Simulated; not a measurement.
## Effective band structure of Li4MoO5

Wanted: the spectral function A(k,E) of Li4MoO5 along the parent's path.

Method: DFT, LDA, plane-wave PAW, default files, scalar-relativistic.

**1. The structure**

The cell holds 20 atoms: 2 Mo, 10 O and 8 Li. Its edges and angles: a = 5.064 Å, b = 5.119 Å, c = 7.727 Å, α = 108.6°, β = 101.7°, γ = 101.5°. It derives from .

**2. Unfolding onto the small cell**

The supercell folds the bands of 10 small cells together. Projecting each state on the small cell's wave vectors undoes that and gives the initial-state part of what angle-resolved photoemission maps, without matrix elements.

Input file input.yaml:

```yaml
crystal:
  lattice:
    - [5.064, 0.0, 0.0]
    - [-1.018813398, 5.0165905015, 0.0]
    - [-1.5669374312, -2.8305300703, 7.0170745762]
  atoms:
    - { symbol: Mo, position: [0.8931, 0.7773, 0.7811], spin: 0.6 }
    - { symbol: Mo, position: [0.1069, 0.2227, 0.2189], spin: -0.6 }
    - { symbol: O, position: [0.577, 0.6104, 0.8431] }
    - { symbol: O, position: [0.423, 0.3896, 0.1569] }
    - { symbol: O, position: [0.7768, 0.0105, 0.2508] }
    - { symbol: O, position: [0.2232, 0.9895, 0.7492] }
    - { symbol: O, position: [0.9517, 0.4362, 0.664] }
    - { symbol: O, position: [0.0483, 0.5638, 0.336] }
    - { symbol: O, position: [0.8677, 0.177, 0.9596] }
    - { symbol: O, position: [0.1323, 0.823, 0.0404] }
    - { symbol: O, position: [0.6676, 0.8158, 0.5742] }
    - { symbol: O, position: [0.3324, 0.1842, 0.4258] }
    - { symbol: Li, position: [0.5799, 0.2009, 0.7056] }
    - { symbol: Li, position: [0.4201, 0.7991, 0.2944] }
    - { symbol: Li, position: [0.0, 0.0, 0.5] }
    - { symbol: Li, position: [0.6993, 0.3864, 0.3967] }
    - { symbol: Li, position: [0.3007, 0.6136, 0.6033] }
    - { symbol: Li, position: [0.5, 0.0, 0.0] }
    - { symbol: Li, position: [0.7864, 0.6016, 0.097] }
    - { symbol: Li, position: [0.2136, 0.3984, 0.903] }
magnetization:
  spin_polarized: true
kpoints:
  mp_grid: { grid: [6, 6, 4] }
  band_path:
    path:
      - [[0.0, 0.0, 0.0], [0.0, 0.5, -0.5]]
      - [[-0.5, 0.0, 0.0], [0.0, 0.0, 0.0], [0.0, 0.0, 0.5]]
      - [[-0.5, 0.5, 0.0], [0.0, 0.0, 0.0], [-0.5, 0.0, 0.5]]
      - [[0.0, 0.5, 0.0], [0.0, 0.0, 0.0], [-0.5, 0.5, -0.5]]
    npoints: 7
scf:
  occupations: { method: fermi_dirac, width: 0.02 }
  n_extra_bands: 16
hamiltonian:
  xc: lda
  pseudopotentials: { kind: paw }
output:
  forces: true
  stress: true
  dos:
    projected:
      site_lists:
        Mo: [0, 1]
        O: [2, 3, 4, 5, 6, 7, 8, 9, 10, 11]
        Li: [12, 13, 14, 15, 16, 17, 18, 19]
    de: 0.05
    e_range: [-30, 12]
    nscf_kmesh: { grid: [8, 8, 6] }
  fatbands: true
  eigenstates:
    kpoints:
      - [0.0, 0.0, 0.0]
      - [-0.04274675, 0.08495725, 0.04060175]
      - [-0.0854935, 0.1699145, 0.0812035]
      - [-0.12824025, 0.25487175, 0.12180525]
      - [-0.170987, 0.339829, 0.162407]
      - [-0.21373375, 0.42478625, 0.20300875]
      # [... 46 more points ...]
      - [-0.34835767, 0.099718, 0.323745]
      - [-0.43065933, 0.0596025, 0.405483]
    e_range: [-7.0, 6.0]
    unfold: { supercell_matrix: [[-1, 2, 0], [0, -1, 2], [3, 0, -2]] }
```

The run is started by

```sh
$ dft run input.yaml --threads 4 --pin off --max-ram 10240MiB --backend cpu --events-out ev --progress --plain --runs-dir out
```

Numbers of over 12 decimals in the logs are rounded to 6 here.

Log:

```text
scf.n_extra_bands = 16 over 56 filled bands (N_el = 112.0): the run solves 72 bands
Engine: dft, x86_64-unknown-linux-gnu
Pseudopotentials: kind: paw
Pseudopotential: Mo, paw, valence charge 14, recommended cutoff 420 eV (normal), Mo.paw
Pseudopotential: O, paw, valence charge 6, recommended cutoff 420 eV (normal), O.paw
Pseudopotential: Li, paw, valence charge 3, recommended cutoff 420 eV (normal), Li.paw
Functional definition: SPW92
  exchange = slater_x
  correlation = pw_c
Crystal: 20 atoms, lattice volume = 178.262 Å³
Basis set: ecut = 420 eV, 3487 PW (Γ)
Bands: 72, of which v1, the nominal top of the filled ones, is band 56 counted from 1 (55 counted from 0)
Symmetry: 1 space group operations
Space group: P1 (ITA 1), of the structure as read, at distance tolerance 5.6e-5 Å
Magnetic group: BNS 2.6 (UNI 6), of the structure as read, at distance tolerance 5.6e-5 Å
k-points: 76 of 144 (time reversal used)
Non-local potential: Mo, projectors of the file, l = 0: 3, l = 1: 2, l = 2: 2, l = 3: 1
Non-local potential: O, projectors of the file, l = 0: 2, l = 1: 2, l = 2: 1
Non-local potential: Li, projectors of the file, l = 0: 3, l = 1: 2, l = 2: 1
PAW form: soft (Blöchl's): semilocal exchange-correlation on the pseudo side does not see the compensation charge
PAW frozen core: Mo, regenerated for the run's functional, and the local potential with it (the file was generated under x = pbe(κ = 0.804, μ = 0.219515), c = pbe(β = 0.066725))
PAW frozen core: O, regenerated for the run's functional, and the local potential with it (the file was generated under x = pbe(κ = 0.804, μ = 0.219515), c = pbe(β = 0.066725))
PAW one-centre angular grid: Mo, 590 points (default); XC on 64 Gauss nodes
PAW one-centre angular grid: O, 110 points (default); XC on 64 Gauss nodes
PAW one-centre angular grid: Li, 110 points (default); XC on 64 Gauss nodes
Initial density: superposition of atomic densities (chi_scale 0.1, normalization cell, long waves kept (reshape's long-wave potential 0.03 eV rms))
Starting moments: Σ|m| = 1.2 μB on 2 of 20 sites
Starting magnetic order: antiferromagnet; an inversion exchanges its spin sublattices: spin-degenerate at every k-point
Initial wavefunctions: pseudopotential atomic-orbital guess
Functional: x = slater, c = lda
SCF iter   1: F=—  HF=-16874.511635 eV  |F-HF|=—  |Δ(HF+E_count)|=         —  Δρ=4.71e-2 (↑4.71e-2 ↓4.71e-2)  dr2=2.28e1  dr2_m=1.40e-1  M=0.000 μB ∫|m|=0.087 μB  β_m=0.30  ethr=3.10e-3  ⟨swp⟩=6.0  Hψ=39842  notcnv=0  defer=4
Mixer restart at iter 1: flushing history
preconditioner: auto → Resta (q_TF=auto, 2.525 Å⁻¹)  ε∞=4.6  [insulator: Δε(μ)=3.678 eV  Ē_g=13.126 eV  σ=0.020 eV  W_gap=1.00  n_scr=42 (ndim 8)  ℏωp=24.9 eV  f_vac=0.000  D(μ)=0.00/eV (n_scr^D=0)  ε∞_Penn≈4.6]
spin=Collinear: Resta preconditioning applied to the charge; magnetization (m = ρ↑ − ρ↓) channel mixes plain (no charge-response kernel on spin).
SCF iter   2: F=—  HF=-16872.140215 eV  |F-HF|=—  |Δ(HF+E_count)|=    2.37e0  Δρ=2.73e-2 (↑2.73e-2 ↓2.73e-2)  dr2=7.02e0  dr2_m=7.19e-2  M=0.000 μB ∫|m|=0.054 μB  β_m=0.46  ethr=3.10e-3  ⟨swp⟩=2.6  Hψ=19695  notcnv=0  defer=1520
SCF iter   3: F=—  HF=-16870.416133 eV  |F-HF|=—  |Δ(HF+E_count)|=    1.72e0  Δρ=9.91e-3 (↑9.91e-3 ↓9.91e-3)  dr2=4.10e-1  dr2_m=7.39e-3  M=0.000 μB ∫|m|=0.027 μB  β_m=0.59  ethr=3.10e-3  ⟨swp⟩=2.8  Hψ=16601  notcnv=0  defer=1520
SCF iter   4: F=—  HF=-16870.348613 eV  |F-HF|=—  |Δ(HF+E_count)|=   6.75e-2  Δρ=2.84e-3 (↑2.84e-3 ↓2.84e-3)  dr2=4.96e-2  dr2_m=2.05e-4  M=0.000 μB ∫|m|=0.009 μB  β_m=0.72  ethr=3.66e-4  ⟨swp⟩=3.0  Hψ=22040  notcnv=0  defer=1520
SCF iter   5: F=—  HF=-16870.378591 eV  |F-HF|=—  |Δ(HF+E_count)|=   3.00e-2  Δρ=1.90e-3 (↑1.90e-3 ↓1.90e-3)  dr2=2.51e-2  dr2_m=4.69e-6  M=0.000 μB ∫|m|=0.002 μB  β_m=0.62  ethr=4.43e-5  ⟨swp⟩=2.0  Hψ=18848  notcnv=0  defer=1520
SCF iter   6: F=—  HF=-16870.374715 eV  |F-HF|=—  |Δ(HF+E_count)|=   3.88e-3  Δρ=4.96e-4 (↑4.96e-4 ↓4.96e-4)  dr2=1.49e-3  dr2_m=7.68e-7  M=0.000 μB ∫|m|=0.001 μB  β_m=0.73  ethr=2.24e-5  ⟨swp⟩=2.0  Hψ=15928  notcnv=0  defer=1520
SCF iter   7: F=—  HF=-16870.374501 eV  |F-HF|=—  |Δ(HF+E_count)|=   2.14e-4  Δρ=2.04e-4 (↑2.04e-4 ↓2.04e-4)  dr2=2.99e-4  dr2_m=3.34e-8  M=0.000 μB ∫|m|=0.000 μB  β_m=0.64  ethr=1.33e-6  ⟨swp⟩=2.0  Hψ=16398  notcnv=0  defer=1520
SCF iter   8: F=—  HF=-16870.374508 eV  |F-HF|=—  |Δ(HF+E_count)|=   7.33e-6  Δρ=7.71e-5 (↑7.71e-5 ↓7.71e-5)  dr2=4.93e-5  dr2_m=4.12e-8  M=0.000 μB ∫|m|=0.000 μB  β_m=0.68  ethr=2.67e-7  ⟨swp⟩=2.0  Hψ=14600  notcnv=0  defer=1520
SCF iter   9: F=—  HF=-16870.374539 eV  |F-HF|=—  |Δ(HF+E_count)|=   3.07e-5  Δρ=1.57e-5 (↑1.57e-5 ↓1.57e-5)  dr2=1.09e-6  dr2_m=2.36e-8  M=0.000 μB ∫|m|=0.000 μB  β_m=0.84  ethr=4.40e-8  ⟨swp⟩=2.2  Hψ=16609  notcnv=0  defer=1520
SCF iter  10: F=—  HF=-16870.374539 eV  |F-HF|=—  |Δ(HF+E_count)|=   9.31e-8  Δρ=8.94e-6 (↑8.94e-6 ↓8.94e-6)  dr2=6.69e-7  dr2_m=1.26e-10  M=0.000 μB ∫|m|=0.000 μB  β_m=0.69  ethr=9.70e-10  ⟨swp⟩=2.4  Hψ=16379  notcnv=0  defer=1520
SCF iter  11: F=—  HF=-16870.374539 eV  |F-HF|=—  |Δ(HF+E_count)|=   2.90e-8  Δρ=5.24e-6 (↑5.24e-6 ↓5.24e-6)  dr2=1.77e-7  dr2_m=4.19e-11  M=0.000 μB ∫|m|=0.000 μB  β_m=0.58  ethr=5.97e-10  ⟨swp⟩=2.0  Hψ=16671  notcnv=0  defer=1520
SCF iter  12: F=-16870.374539 eV  HF=-16870.374539 eV  |F-HF|=1.03e-8  |Δ(HF+E_count)|=   2.60e-8  Δρ=1.42e-6 (↑1.42e-6 ↓1.42e-6)  dr2=1.45e-8  dr2_m=6.66e-12  M=0.000 μB ∫|m|=0.000 μB  ethr=8.93e-11  ⟨swp⟩=10.2  Hψ=48253  notcnv=0
SCF 1 converged in 12 iterations: F = -16870.374539 eV  dr2 = 1.45e-8
  greatest PAW one-centre occupation: 1.000 electrons in one spin orbital (limit 2), on the Li atom at site 16 (counted from 0), in its partial waves of l = 0
WARN: the starting moments were not kept: the SCF closed with an absolute magnetisation of 2.6e-6 μB, where they sum to 1.2 μB in size (2 sites). That is at most 0.1 of that sum. Measured as dr2_m measures the in/out step, that magnetisation stands 6.5e-13 eV from none, at or under the dr2_threshold of 1.0e-7 eV: it is no larger than a step whose dr2_m would equal this threshold. The system may hold no moment; this S [...]
NSCF: frozen V_eff on 53 k-points
NSCF: frozen V_eff on 196 k-points
[...]
SCF converged after 12 iterations
Magnetization: 0.0000 μB (56.0000 up, 56.0000 down)
Absolute magnetization: 0.0000 μB (∫|ρ↑−ρ↓|, with the PAW one-centre terms)
Spin contamination: 0.0000 ħ² per cell (⟨S²⟩ above its minimum at these occupations)
Per-site moments (μB) at R_I (Å): [(-1.4586602559126577e-7, 0.745240), (1.471353900273728e-7, 0.745240), (1.5828258330965514e-7, 0.777128), (-1.598893697265158e-7, 0.777128), (-1.589263830510569e-7, 0.788079), (1.619034386408486e-7, 0.788079), (1.7053108334968404e-7, 0.745240), (-1.725205904616501e-7, 0.745240), (-2.4561489204083554e-8, 0.838299), (2.4186667642966964e-8, 0.838299), (1.8017816210588014e-7, 0.766039),  [...]
Free energy (F): -16870.374539 eV
Harris-Foulkes:  -16870.374539 eV  (|F-HF|=1.03e-8)
Internal energy: -16870.374539 eV  (E = F + TS)
E sigma→0 (E₀):  -16870.374539 eV
Fermi energy:    7.232264 eV
--- Per-component energies (eV) ---
  E_band       = -1140.314527
  E_kinetic    = 2800.614497
  E_local      = -7148.534062  (includes V_loc(G=0)·N_el)
  E_nonlocal   = 521.074418
  E_hartree    = 2470.408525
  E_xc         = -1178.757441
  E_vxc        = -1505.562198  (∫ρ·V_xc dr)
  E_paw        = -7793.685375  (= ΣΔE_a)
  E_vpaw       = -748.748432  (= ΣTr[D̂ρ^β])
  E_aug_tail   = 0.025071  (compensation charges beyond the density's cutoff)
  E_ewald      = -6543.435020
  E_core_change = 1.914847  (= ΣΔE_core)
  E_smearing   = -0.000000  (= −TS)
  E_closure    = 0.000000  (closes the sum)
  Σ components = -16870.374539   (vs F -16870.374539, Δ=0.00e0)
--- Forces (eV/Å), atoms counted from 1 ---
  atom   1  Mo    -0.11423248     0.53309816     0.17030927
  atom   2  Mo     0.11423139    -0.53309712    -0.17030834
  atom   3  O      0.02347182     0.01311637     0.04366827
  atom   4  O     -0.02347132    -0.01311624    -0.04366842
  atom   5  O      0.31191147     0.14641467    -0.15731055
  atom   6  O     -0.31191150    -0.14641496     0.15731035
  atom   7  O      0.06348475    -0.21141655    -0.11102674
  atom   8  O     -0.06348461     0.21141645     0.11102647
  atom   9  O      0.24676303    -0.22123513     0.14226354
  atom  10  O     -0.24676296     0.22123471    -0.14226453
  atom  11  O      0.22605141    -0.22907735     0.29898128
  atom  12  O     -0.22605092     0.22907692    -0.29898079
  atom  13  Li    -0.02407198    -0.13837623    -0.04507182
  atom  14  Li     0.02407184     0.13837639     0.04507178
  atom  15  Li     0.00000007     0.00000031     0.00000032
  atom  16  Li    -0.11045955    -0.06139390    -0.21777488
  atom  17  Li     0.11045927     0.06139334     0.21777534
  atom  18  Li    -0.00000012    -0.00000003    -0.00000015
  atom  19  Li    -0.00065528    -0.00561301    -0.01518464
  atom  20  Li     0.00065526     0.00561312     0.01518402
  max |Σ_I F_I| component: 3.94e-7 eV/Å
--- Stress (GPa, compression-positive) ---
       -7.270429      -0.210929      -0.652474
       -0.210929      -6.173907       1.111499
       -0.652474       1.111499      -7.550676
  P = ⅓ Tr σ = -6.9983 GPa (-69.983 kbar)
--- Band table (eV; the first three rows and the last of 152) ---
  k-point 0 ↑: bands = [... 52 lower, 5.4956, 5.6516, 5.6781, 5.7392, 8.8158, 8.8488, 9.0489, 9.0789, ... 12 higher]
  k-point 1 ↑: bands = [... 52 lower, 5.4145, 5.5684, 5.7156, 5.7421, 8.8445, 8.8535, 9.0485, 9.0753, ... 12 higher]
  k-point 2 ↑: bands = [... 52 lower, 5.4704, 5.5027, 5.6956, 5.7581, 8.8476, 8.9189, 9.0106, 9.0839, ... 12 higher]
  k-point 75 ↓: bands = [... 52 lower, 5.2604, 5.4625, 5.4890, 5.7447, 8.6594, 8.8455, 8.8935, 8.9547, ... 12 higher]
```

Run time: 4.3 min. Hardware: 4 threads of Intel Xeon Platinum 8488C (Sapphire Rapids), shared host; peak memory 2.4 GiB; 17 min of CPU time.

In the SCF lines HF is the Harris–Foulkes energy and dr2 the Hartree energy of the density residual, in eV; the loop may stop once dr2 is under the threshold and the program's other checks hold. Hψ counts applications of the Hamiltonian.

Numbers from this step:

| Quantity | Value |
| --- | --- |
| free energy | -16870.3745 eV |
| Fermi energy | 7.232 eV |
| symmetry operations | 1 |
| pressure | -6.998 GPa |
| gap on the k-mesh | 2.741 eV |
| zero of energy | valence-band maximum |
| share of occupied states in no projected shell | 0.0098 of the occupied states in the window |
| gap on the path | 2.776 eV |
| least direct gap on the path | 2.798 eV |
| valence top on path | 0 eV |

A(k,E), total, spin up over k along the path and E. Zero: valence-band maximum.

Ten even steps from '_' (0.01 eV⁻¹) to '@' (2.20 eV⁻¹), each cell a mean:
```
____________________________________________....____________
____________________________________________________________
____________________________________________________________
____________________________________________________________
____________________________________________________________
..________________________............______________________
----::::::::::::::::::----::::----------::::------::::::::::
________......__________________________......____________..
____________________________________________________________
____________________________________________________________
____________________________________________________________
..______________________________....________________________
@@##==::..______........----==##@@@@**++==----::..__________
--++****++--::::------------====--====----::::::::......::::
..::::--==**%%##==--::::::::::::....::........::------==**%%
......::--::::::::::::....::::....__....______..::----==--::
____..__....__..::::....::::..______....____....::--==::____
__........::....--::::::::......__....::::..........::--::..
..__......::====::::::::::........__..::::::::..........--++
..........::::::::----::::..............--::..::::::::::::::
................::::::::::..............::----------::::....
______....__________......________________..::....__________
```
Columns: k along the path (Å⁻¹) from 0 to 6.80 (not evenly spaced); rows upwards: E (eV) from -5.34 to 6.61.

A(k,E), total, spin dn over k along the path and E. Zero: valence-band maximum.

Ten even steps from '_' (0.01 eV⁻¹) to '@' (2.20 eV⁻¹), each cell a mean:
```
____________________________________________....____________
____________________________________________________________
____________________________________________________________
____________________________________________________________
____________________________________________________________
..________________________............______________________
----::::::::::::::::::----::::----------::::------::::::::::
________......__________________________......____________..
____________________________________________________________
____________________________________________________________
____________________________________________________________
..______________________________....________________________
@@##==::..______........----==##@@@@**++==----::..__________
--++****++--::::------------====--====----::::::::......::::
..::::--==**%%##==--::::::::::::....::........::------==**%%
......::--::::::::::::....::::....__....______..::----==--::
____..__....__..::::....::::..______....____....::--==::____
__........::....--::::::::......__....::::..........::--::..
..__......::====::::::::::........__..::::::::..........--++
..........::::::::----::::..............--::..::::::::::::::
................::::::::::..............::----------::::....
______....__________......________________..::....__________
```
Columns: k along the path (Å⁻¹) from 0 to 6.80 (not evenly spaced); rows upwards: E (eV) from -5.34 to 6.61.

(Continued in part 2 of 2.)

[Logs are printed without paths, hosts, clocks, repeated set-up lines and the standing remarks that a program may print on its own settings, such as how far it seeks lower states.]

[Hosts, paths, dates, database ids (printed as entryN), source tags and the programs' standing remarks are cut or masked in the printed files.]

[Maps of the electrostatic potential energy from the program leave out the sawtooth potential of an applied field or a dipole correction, so their vacuum need not be flat; work functions include it.]
